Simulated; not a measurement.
**MnO (Manganosite, Fm-3m): cost and accuracy of phonon frequencies**

Aim: how much do the phonons of MnO (Manganosite, Fm-3m) hang on the functional and the potentials, and what does each cost?

Calculated with an electronic-structure code; DFT PBEsol+U, scalar-relativistic, plane waves, PAW, in the first sound run; inputs show where later runs differ.

Report form: the programs' logs are mostly left out.

### 1. Starting point

Symmetry: Fm-3m, No. 225, cubic system. The conventional cell has a = 4.446 Å, b = 4.446 Å, c = 4.446 Å, α = 90.00°, β = 90.00°, γ = 90.00°. Nearest to Mn lie 6 O at 2.22 Å. O has 6 Mn at 2.22 Å nearest. Farther neighbours and most contacts between anions are not listed.

### 2. A magnetic order at the starting cell, 2 atoms

Phonons depend on the magnetic state, so simple orders are compared first, at the starting cell. This run starts ferromagnetic.

File input.yaml:

```yaml
crystal:
  lattice:
    - [0.0, 2.223, 2.223]
    - [2.223, 0.0, 2.223]
    - [2.223, 2.223, 0.0]
  atoms:
    - { symbol: Mn, position: [0.0, 0.0, 0.0], spin: 4.0 }
    - { symbol: O, position: [0.5, 0.5, 0.5] }
kpoints:
  mp_grid: { grid: [12, 12, 12] }
hamiltonian:
  xc: pbesol
  hubbard: { sites: [{ species: Mn, l: d, u_eff: 3.9 }] }
scf:
  occupations: { method: gaussian, width: 0.05 }
  max_iter: 100
output:
  forces: true
  stress: true
  eigenvalues: true
  populations: true
magnetization:
  spin_polarized: true
```

Run with:

```sh
> dft run input.yaml --threads 4 --pin off --max-ram 16384MiB --backend cpu --events-out ev --progress --plain --runs-dir out
```

Run time: 2.8 s. Hardware: 4 threads of Arm Neoverse V1, shared host; peak memory 0.34 GiB.

Numbers from this step:

| Property | Result |
| --- | --- |
| magnetization | 5.000 μB |
| absolute magnetization | 5 μB |
| site moments | 4.266, 0.1799 μB |
| pressure | 2.854 GPa |
| volume per atom | 10.99 Å³ |
| gap on the k-mesh | 0 eV |

The cell carries a net spin moment of 5.00 μB and an absolute one of 5.00 μB.

### 3. A magnetic order at the starting cell, 4 atoms

Phonons depend on the magnetic state, so simple orders are compared first, at the starting cell. This run starts antiferromagnetic, q = (0.5, 0.5, 0.5).

System of this step: MnO (Manganosite, Fm-3m). Symmetry: Fm-3m, No. 225, cubic system. Conventional cell: a = 4.446 Å, b = 4.446 Å, c = 4.446 Å, α = 90.00°, β = 90.00°, γ = 90.00°. Nearest to Mn lie 6 O at 2.22 Å. O has 6 Mn at 2.22 Å nearest. Farther neighbours and most contacts between anions are not listed.

input.yaml, the sections that differ from step 2:

```yaml
crystal:
  lattice:
    - [2.223, 0.0, -2.223]
    - [2.223, -2.223, 0.0]
    - [-2.223, -2.223, -4.446]
  atoms:
    - { symbol: Mn, position: [0.0, 0.5, 0.5], spin: -4.0 }
    - { symbol: Mn, position: [0.0, 0.0, 0.0], spin: 4.0 }
    - { symbol: O, position: [0.5, 0.25, 0.75] }
    - { symbol: O, position: [0.5, 0.75, 0.25] }
# kpoints, hamiltonian, scf, output, magnetization: as in step 2
```

Wall time 7.6 s (4 threads); peak memory 0.75 GiB.

At this level the gap is 1.64 eV on the k-mesh of the self-consistent run, which can miss the band edges. The cell carries a net spin moment of 0.00 μB and an absolute one of 9.44 μB, so the moments cancel.

### 4. A magnetic order at the starting cell, 4 atoms (run 2)

Phonons depend on the magnetic state, so simple orders are compared first, at the starting cell. This run starts antiferromagnetic, q = (0.5, 0.5, 0).

input.yaml, the sections that differ from step 3:

```yaml
crystal:
  lattice:
    - [2.223, -2.223, 0.0]
    - [-2.223, -2.223, 0.0]
    - [0.0, 0.0, -4.446]
  atoms:
    - { symbol: Mn, position: [0.5, 0.5, 0.5], spin: -4.0 }
    - { symbol: Mn, position: [0.0, 0.0, 0.0], spin: 4.0 }
    - { symbol: O, position: [0.5, 0.5, 0.0] }
    - { symbol: O, position: [0.0, 0.0, 0.5] }
kpoints:
  mp_grid: { grid: [10, 10, 6] }
# hamiltonian, scf, output, magnetization: as in step 3
```

Elapsed: 3.7 s, on 4 threads; peak memory 0.53 GiB.

The cell carries a net spin moment of 0.00 μB and an absolute one of 9.65 μB, so the moments cancel.

### 5. Side by side

Times are for 4 threads of Arm Neoverse V1, shared host. The series side by side:

```
no.    k-mesh  magnetization (μB)  absolute magnetization (μB)  pressure (GPa)  gap on the k-mesh (eV)   time  memory (GiB)
  1  12×12×12               5.000                            5           2.854                       0  2.8 s          0.34
  2  12×12×12                   0                        9.440          0.1982                   1.639  7.6 s          0.75
  3   10×10×6                   0                        9.649           1.283                  0.5619  3.7 s          0.53
```

### 6. The orders compared

An antiferromagnetic start is carried into the relaxation if it ends more than 3 meV per atom below the ferromagnetic start.

Numbers from this step:

| Quantity | Value |
| --- | --- |
| start carried on | antiferromagnetic, q = (0.5, 0.5, 0.5) |

Orders, by row:

```
                        starting order  atoms  energy from the first start (meV/atom)  largest moment (μB)  gap on mesh (eV)  net moment of the cell (μB)  order kept
                         ferromagnetic      2                                       0                 4.27                 0                            5         yes
antiferromagnetic, q = (0.5, 0.5, 0.5)      4                                   -35.9                 4.22              1.64                            0         yes
  antiferromagnetic, q = (0.5, 0.5, 0)      4                                   -25.1                 4.25              0.56                            0         yes
```

The start carried on is the antiferromagnetic, q = (0.5, 0.5, 0.5) one.

### 7. Relaxation

Harmonic phonons are second derivatives at a point where the forces vanish, and they are wanted at zero stress, so atoms and cell are relaxed first.

input.yaml, the sections that differ from step 4:

```yaml
crystal:
  lattice:
    - [2.223, 0.0, -2.223]
    - [2.223, -2.223, 0.0]
    - [-2.223, -2.223, -4.446]
  atoms:
    - { symbol: Mn, position: [0.0, 0.5, 0.5], spin: -4.65 }
    - { symbol: Mn, position: [0.0, 0.0, 0.0], spin: 4.65 }
    - { symbol: O, position: [0.5, 0.25, 0.75] }
    - { symbol: O, position: [0.5, 0.75, 0.25] }
kpoints:
  mp_grid: { grid: [10, 10, 10] }
scf:
  occupations: { method: gaussian, width: 0.02 }
relax:
  adjacent_minimum: "off"
  f_tol: 0.005
  max_steps: 80
  cell: { stress_tol: 0.05 }
# hamiltonian, output, magnetization: as in step 4
```

It took 19 s on 4 threads; peak memory 0.63 GiB; 70 s of CPU time.

The steps of the relaxation:

```
step  energy less that of the first step (eV)  largest force component (eV/Å)  pressure (GPa)  volume (Å³)
   1                                   0.0000                          0.0000            0.20        43.94
   2                                  -0.0054                          0.0000           -0.13        43.97
   3                                  -0.0059                          0.0000           -0.02        43.96
  4*                                  -0.0062                          0.0000           -0.01        43.96
   5                                  -0.0062                          0.0000           -0.01        43.95
  6*                                  -0.0062                          0.0000           -0.01        43.95
```

Relaxation steps marked * repeat the geometry before them on a plane-wave basis chosen anew for their cell, so energy and pressure can jump there.

The run keeps the 12 symmetry operations that it works with, so distortions that break them were not tested.

```
     cell as run  before  after  change
           a (Å)   3.144  3.167  +0.7 %
           b (Å)   3.144  3.167  +0.7 %
           c (Å)   5.445  5.381  -1.2 %
           β (°)   73.22  72.88  -0.5 %
volume (Å³/atom)   10.99  10.99  +0.0 %
```

Final coordinates:

```xyz
4
Lattice="2.2394 0.0000 -2.2394 2.2394 -2.2394 0.0000 -2.1752 -2.1752 -4.4146" Properties=species:S:1:pos:R:3 pbc="T T T"
Mn    0.0321   -2.2073   -2.2073
Mn    0.0000    0.0000    0.0000
O     0.0482   -2.1912   -4.4306
O     2.2554   -2.2233   -2.2233
```

Numbers from this step:

```yaml
absolute_magnetization: 9.435 μB
site_moments: -4.223, 4.223, 2.07e-16, -1.98e-16 μB
pressure: -0.007833 GPa
gap_on_the_k_mesh: 1.635 eV
gap_by_spin: 1.635, 1.635 eV
direct_gap_on_mesh: 2.280 eV
```

In this step the volume went from 10.99 to 10.99 Å³/atom.

### 8. Tight relaxation

Phonons need a cell at rest on their own settings, so the relaxation is repeated with tight tolerances on forces and stress, using the mesh and the filling of the phonon run that follows.

input.yaml, the sections that differ from step 7:

```yaml
crystal:
  lattice:
    - [2.239382307, 0.0, -2.239382307]
    - [2.239382307, -2.239382307, 0.0]
    - [-2.1751698898, -2.1751698898, -4.4145521968]
  atoms:
    - { symbol: Mn, position: [0.0, 0.5, 0.5], spin: -4.64 }
    - { symbol: Mn, position: [0.0, 0.0, 0.0], spin: 4.64 }
    - { symbol: O, position: [0.5, 0.25, 0.75] }
    - { symbol: O, position: [0.5, 0.75, 0.25] }
kpoints:
  mp_grid: { grid: [12, 12, 12] }
relax:
  adjacent_minimum: "off"
  f_tol: 0.001
  max_steps: 60
  cell: { stress_tol: 0.01 }
# hamiltonian, scf, output, magnetization: as in step 7
```

The job ended after 16 s (4 threads; peak memory 0.79 GiB; 61 s of CPU time).

Little changed from the start: no atom moved by 0.005 Å and no cell edge by 0.1 %.

Numbers from this step:

* site moments: -4.223, 4.223, 3.64e-17, -8.04e-17 μB
* pressure: -0.002769 GPa
* direct gap on mesh: 2.281 eV

The forces vanish by symmetry and the pressure is -0.003 GPa, within the tolerances set. The cell now holds 10.99 Å³/atom. Within 0.01 Å the structure now has space group R-3m, not the Fm-3m of the start.

### 9. Phonons at this level, U eff Mn: 3.9 eV, level PBEsol+U, PAW

Phonons at the base level, against which the other rungs are read.

input.yaml, the sections that differ from step 8:

```yaml
crystal:
  lattice:
    - [2.2394078322, 0.0, -2.2394078322]
    - [2.2394078322, -2.2394078322, 0.0]
    - [-2.1749729704, -2.1749729704, -4.4143808027]
  atoms:
    - { symbol: Mn, position: [0.0, 0.5, 0.5], spin: -4.64 }
    - { symbol: Mn, position: [0.0, 0.0, 0.0], spin: 4.64 }
    - { symbol: O, position: [0.5, 0.25, 0.75] }
    - { symbol: O, position: [0.5, 0.75, 0.25] }
scf:
  occupations: { method: gaussian, width: 0.02 }
  convergence: { dr2_threshold: 1.0e-10 }
output:
  eigenvalues: true
  populations: true
phonons:
  method: dfpt
  dielectric: true
  rigid_motions: translations
  raman: true
# kpoints, hamiltonian, magnetization: as in step 8
# relax: removed
```

Elapsed: 0.02 s, on 4 threads; peak memory 0.031 GiB.

The input was rejected at the start.

The program's message: “Error: dielectric.raman / phonons.raman: true with hamiltonian.hubbard — the second order of the response to a field, which gives the Raman tensors, holds no Hubbard term; remove raman, or drop the hu …”

### 10. Phonons at this level, U eff Mn: 3.9 eV, level PBEsol+U, PAW (run 2)

Phonons at this level's own cell.

input.yaml, as its differences from that of step 9:

```diff
@@ -27,2 +27 @@
   rigid_motions: translations
-  raman: true
```

Run time: 12 min. Hardware: 4 threads; peak memory 5.9 GiB; 45 min of CPU time.

### 11. Relaxation at the next level, level PBEsol, PAW

The Hubbard U is taken away, to see what it did. The cell is relaxed at this level first, starting from the base cell; the level goes from PBEsol+U, PAW to PBEsol, PAW.

This step: DFT PBEsol, scalar-relativistic, plane waves, PAW.

input.yaml, the sections that differ from step 10:

```yaml
hamiltonian:
  xc: pbesol
scf:
  occupations: { method: gaussian, width: 0.02 }
output:
  forces: true
  stress: true
  eigenvalues: true
  populations: true
relax:
  adjacent_minimum: "off"
  f_tol: 0.001
  max_steps: 60
  cell: { stress_tol: 0.01 }
# crystal, kpoints, magnetization: as in step 10
# phonons: removed
```

It took 45 s on 4 threads; peak memory 0.64 GiB; 2.9 min of CPU time.

Relaxation path:

```
step  energy less that of the first step (eV)  largest force component (eV/Å)  pressure (GPa)  volume (Å³)
   1                                   0.0000                          0.0000           -7.83        43.95
   2                                  -0.0679                          0.0000           -2.70        42.33
   3                                  -0.0780                          0.0000            0.25        41.53
   4                                  -0.0778                          0.0000           -0.01        41.59
   5                                  -0.0778                          0.0000            0.00        41.58
  6*                                  -0.0708                          0.0000           -0.28        41.58
   7                                  -0.0713                          0.0000            0.00        41.50
  8*                                  -0.0710                          0.0000           -0.01        41.50
   9                                  -0.0710                          0.0000            0.00        41.50
 10*                                  -0.0710                          0.0000            0.00        41.50
```

Relaxation steps marked * repeat the geometry before them on a plane-wave basis chosen anew for their cell, so energy and pressure can jump there.

The run keeps the 12 symmetry operations that it works with, so distortions that break them were not tested.

```
conventional cell, symmetrised  before  after  change
                         a (Å)   3.167  3.145  -0.7 %
                         b (Å)   3.167  3.145  -0.7 %
                         c (Å)   7.590  7.270  -4.2 %
              volume (Å³/atom)   10.99  10.38  -5.6 %
```

Final coordinates:

```xyz
4
Lattice="2.2235 0.0000 -2.2235 2.2235 -2.2235 0.0000 -2.0570 -2.0570 -4.2805" Properties=species:S:1:pos:R:3 pbc="T T T"
Mn    0.0833   -2.1402   -2.1402
Mn    0.0000    0.0000    0.0000
O     0.1249   -2.0986   -4.3221
O     2.2651   -2.1819   -2.1819
```

This step gave:

```
absolute magnetization : 8.872 μB
site moments           : -3.960, 3.960, 1.98e-16, -1.89e-16 μB
pressure               : -3.63e-4 GPa
gap on the k-mesh      : 0.8615 eV
volume per atom        : 10.38 Å³
gap by spin            : 0.8615, 0.8615 eV
direct gap on mesh     : 1.140 eV
```

The volume is 10.38 Å³/atom, -5.6 % against the base level.

The cell shrank by 5.6 % in volume.

### 12. Phonons at this level, level PBEsol, PAW

input.yaml, the sections that differ from step 11:

```yaml
crystal:
  lattice:
    - [2.2235115091, 0.0, -2.223511509]
    - [2.2235115091, -2.2235115091, 0.0]
    - [-2.0569651182, -2.0569651182, -4.2804766273]
  atoms:
    - { symbol: Mn, position: [0.0, 0.5, 0.5], spin: -4.36 }
    - { symbol: Mn, position: [0.0, 0.0, 0.0], spin: 4.36 }
    - { symbol: O, position: [0.5, 0.25, 0.75] }
    - { symbol: O, position: [0.5, 0.75, 0.25] }
output:
  eigenvalues: true
  populations: true
phonons:
  method: dfpt
  dielectric: true
  rigid_motions: translations
# kpoints, hamiltonian, scf, magnetization: as in step 11
# relax: removed
```

Run time: 6.1 min. Hardware: 4 threads; peak memory 4.6 GiB.

Without the LO-TO term. Patterns of degenerate modes are one choice out of their space. Modes at Γ, with each element's share of the kinetic energy:

```
mode  frequency (cm⁻¹)  Mn %  O %
   1               0.0    77   23
   2               0.0    77   23
   3               0.0    77   23
   4              20.1    23   77
   5              20.1    23   77
   6              88.4   100    0
   7              88.4   100    0
   8             155.7     0  100
   9             155.7     0  100
  10             227.5   100    0
  11             281.0    23   77
  12             431.0     0  100
```

Displacements in mode 4 (20.1 cm⁻¹), the largest set to 1:
```
Mn1 -0.29  0.11  0.18
Mn2 -0.29  0.11  0.18
O3   1.00 -0.38 -0.62
O4   1.00 -0.38 -0.62
```

Displacements in mode 6 (88.4 cm⁻¹), the largest set to 1:
```
Mn1 -1.00  0.42  0.58
Mn2  1.00 -0.42 -0.58
O3   0.00  0.00  0.00
O4   0.00  0.00  0.00
```

The highest optical mode at the zone centre (no LO-TO term) is 431.0 cm⁻¹, -44.2 cm⁻¹ against the base run, at a volume -5.6 % from the base. Acoustic zeros apart, the lowest mode solved is real, 20.1 cm⁻¹.

### 13. Relaxation at the next level, level LDA+U, PAW, U eff Mn: 3.9 eV

LDA is the simplest rung. It overbinds, so a smaller cell is to be expected. The cell is relaxed at this level first, starting from the base cell; the level goes from PBEsol+U, PAW to LDA+U, PAW.

This step: DFT LDA+U, scalar-relativistic, plane waves, PAW.

File input.yaml:

```yaml
crystal:
  lattice:
    - [2.2394078322, 0.0, -2.2394078322]
    - [2.2394078322, -2.2394078322, 0.0]
    - [-2.1749729704, -2.1749729704, -4.4143808027]
  atoms:
    - { symbol: Mn, position: [0.0, 0.5, 0.5], spin: -4.64 }
    - { symbol: Mn, position: [0.0, 0.0, 0.0], spin: 4.64 }
    - { symbol: O, position: [0.5, 0.25, 0.75] }
    - { symbol: O, position: [0.5, 0.75, 0.25] }
kpoints:
  mp_grid: { grid: [12, 12, 12] }
hamiltonian:
  xc: lda
  hubbard: { sites: [{ species: Mn, l: d, u_eff: 3.9 }] }
scf:
  occupations: { method: gaussian, width: 0.02 }
output:
  forces: true
  stress: true
  eigenvalues: true
  populations: true
magnetization:
  spin_polarized: true
relax:
  adjacent_minimum: "off"
  f_tol: 0.001
  max_steps: 60
  cell: { stress_tol: 0.01 }
```

Wall time 40 s (4 threads); peak memory 0.77 GiB; 2.6 min of CPU time.

The steps of the relaxation:

```
step  energy less that of the first step (eV)  largest force component (eV/Å)  pressure (GPa)  volume (Å³)
   1                                   0.0000                          0.0000           -6.34        43.95
   2                                  -0.0390                          0.0000           -1.56        42.66
   3                                  -0.0431                          0.0000            0.10        42.24
   4                                  -0.0430                          0.0000            0.00        42.27
  5*                                  -0.0359                          0.0000           -0.28        42.27
   6                                  -0.0363                          0.0000            0.00        42.20
  7*                                  -0.0360                          0.0000           -0.01        42.20
   8                                  -0.0360                          0.0000            0.00        42.20
  9*                                  -0.0360                          0.0000            0.00        42.20
```

Relaxation steps marked * repeat the geometry before them on a plane-wave basis chosen anew for their cell, so energy and pressure can jump there.

Forces are held to the 12 operations that the run works with; a distortion that breaks them can't arise in this run.

```
conventional cell, symmetrised  before  after  change
                         a (Å)   3.167  3.125  -1.3 %
                         b (Å)   3.167  3.125  -1.3 %
                         c (Å)   7.590  7.482  -1.4 %
              volume (Å³/atom)   10.99  10.55  -4.0 %
```

Final coordinates:

```xyz
4
Lattice="2.2100 0.0000 -2.2100 2.2100 -2.2100 0.0000 -2.1433 -2.1433 -4.3533" Properties=species:S:1:pos:R:3 pbc="T T T"
Mn    0.0333   -2.1767   -2.1767
Mn    0.0000    0.0000    0.0000
O     0.0500   -2.1600   -4.3700
O     2.2267   -2.1933   -2.1933
```

The volume is 10.55 Å³/atom, -4.0 % against the base level.

(Continued in part 2 of 2.)

[Logs are printed without paths, hosts, clocks, repeated set-up lines and the standing remarks that a program may print on its own settings, such as how far it seeks lower states.]

[Hosts, paths, dates, database ids (printed as entryN), source tags and the programs' standing remarks are cut or masked in the printed files.]
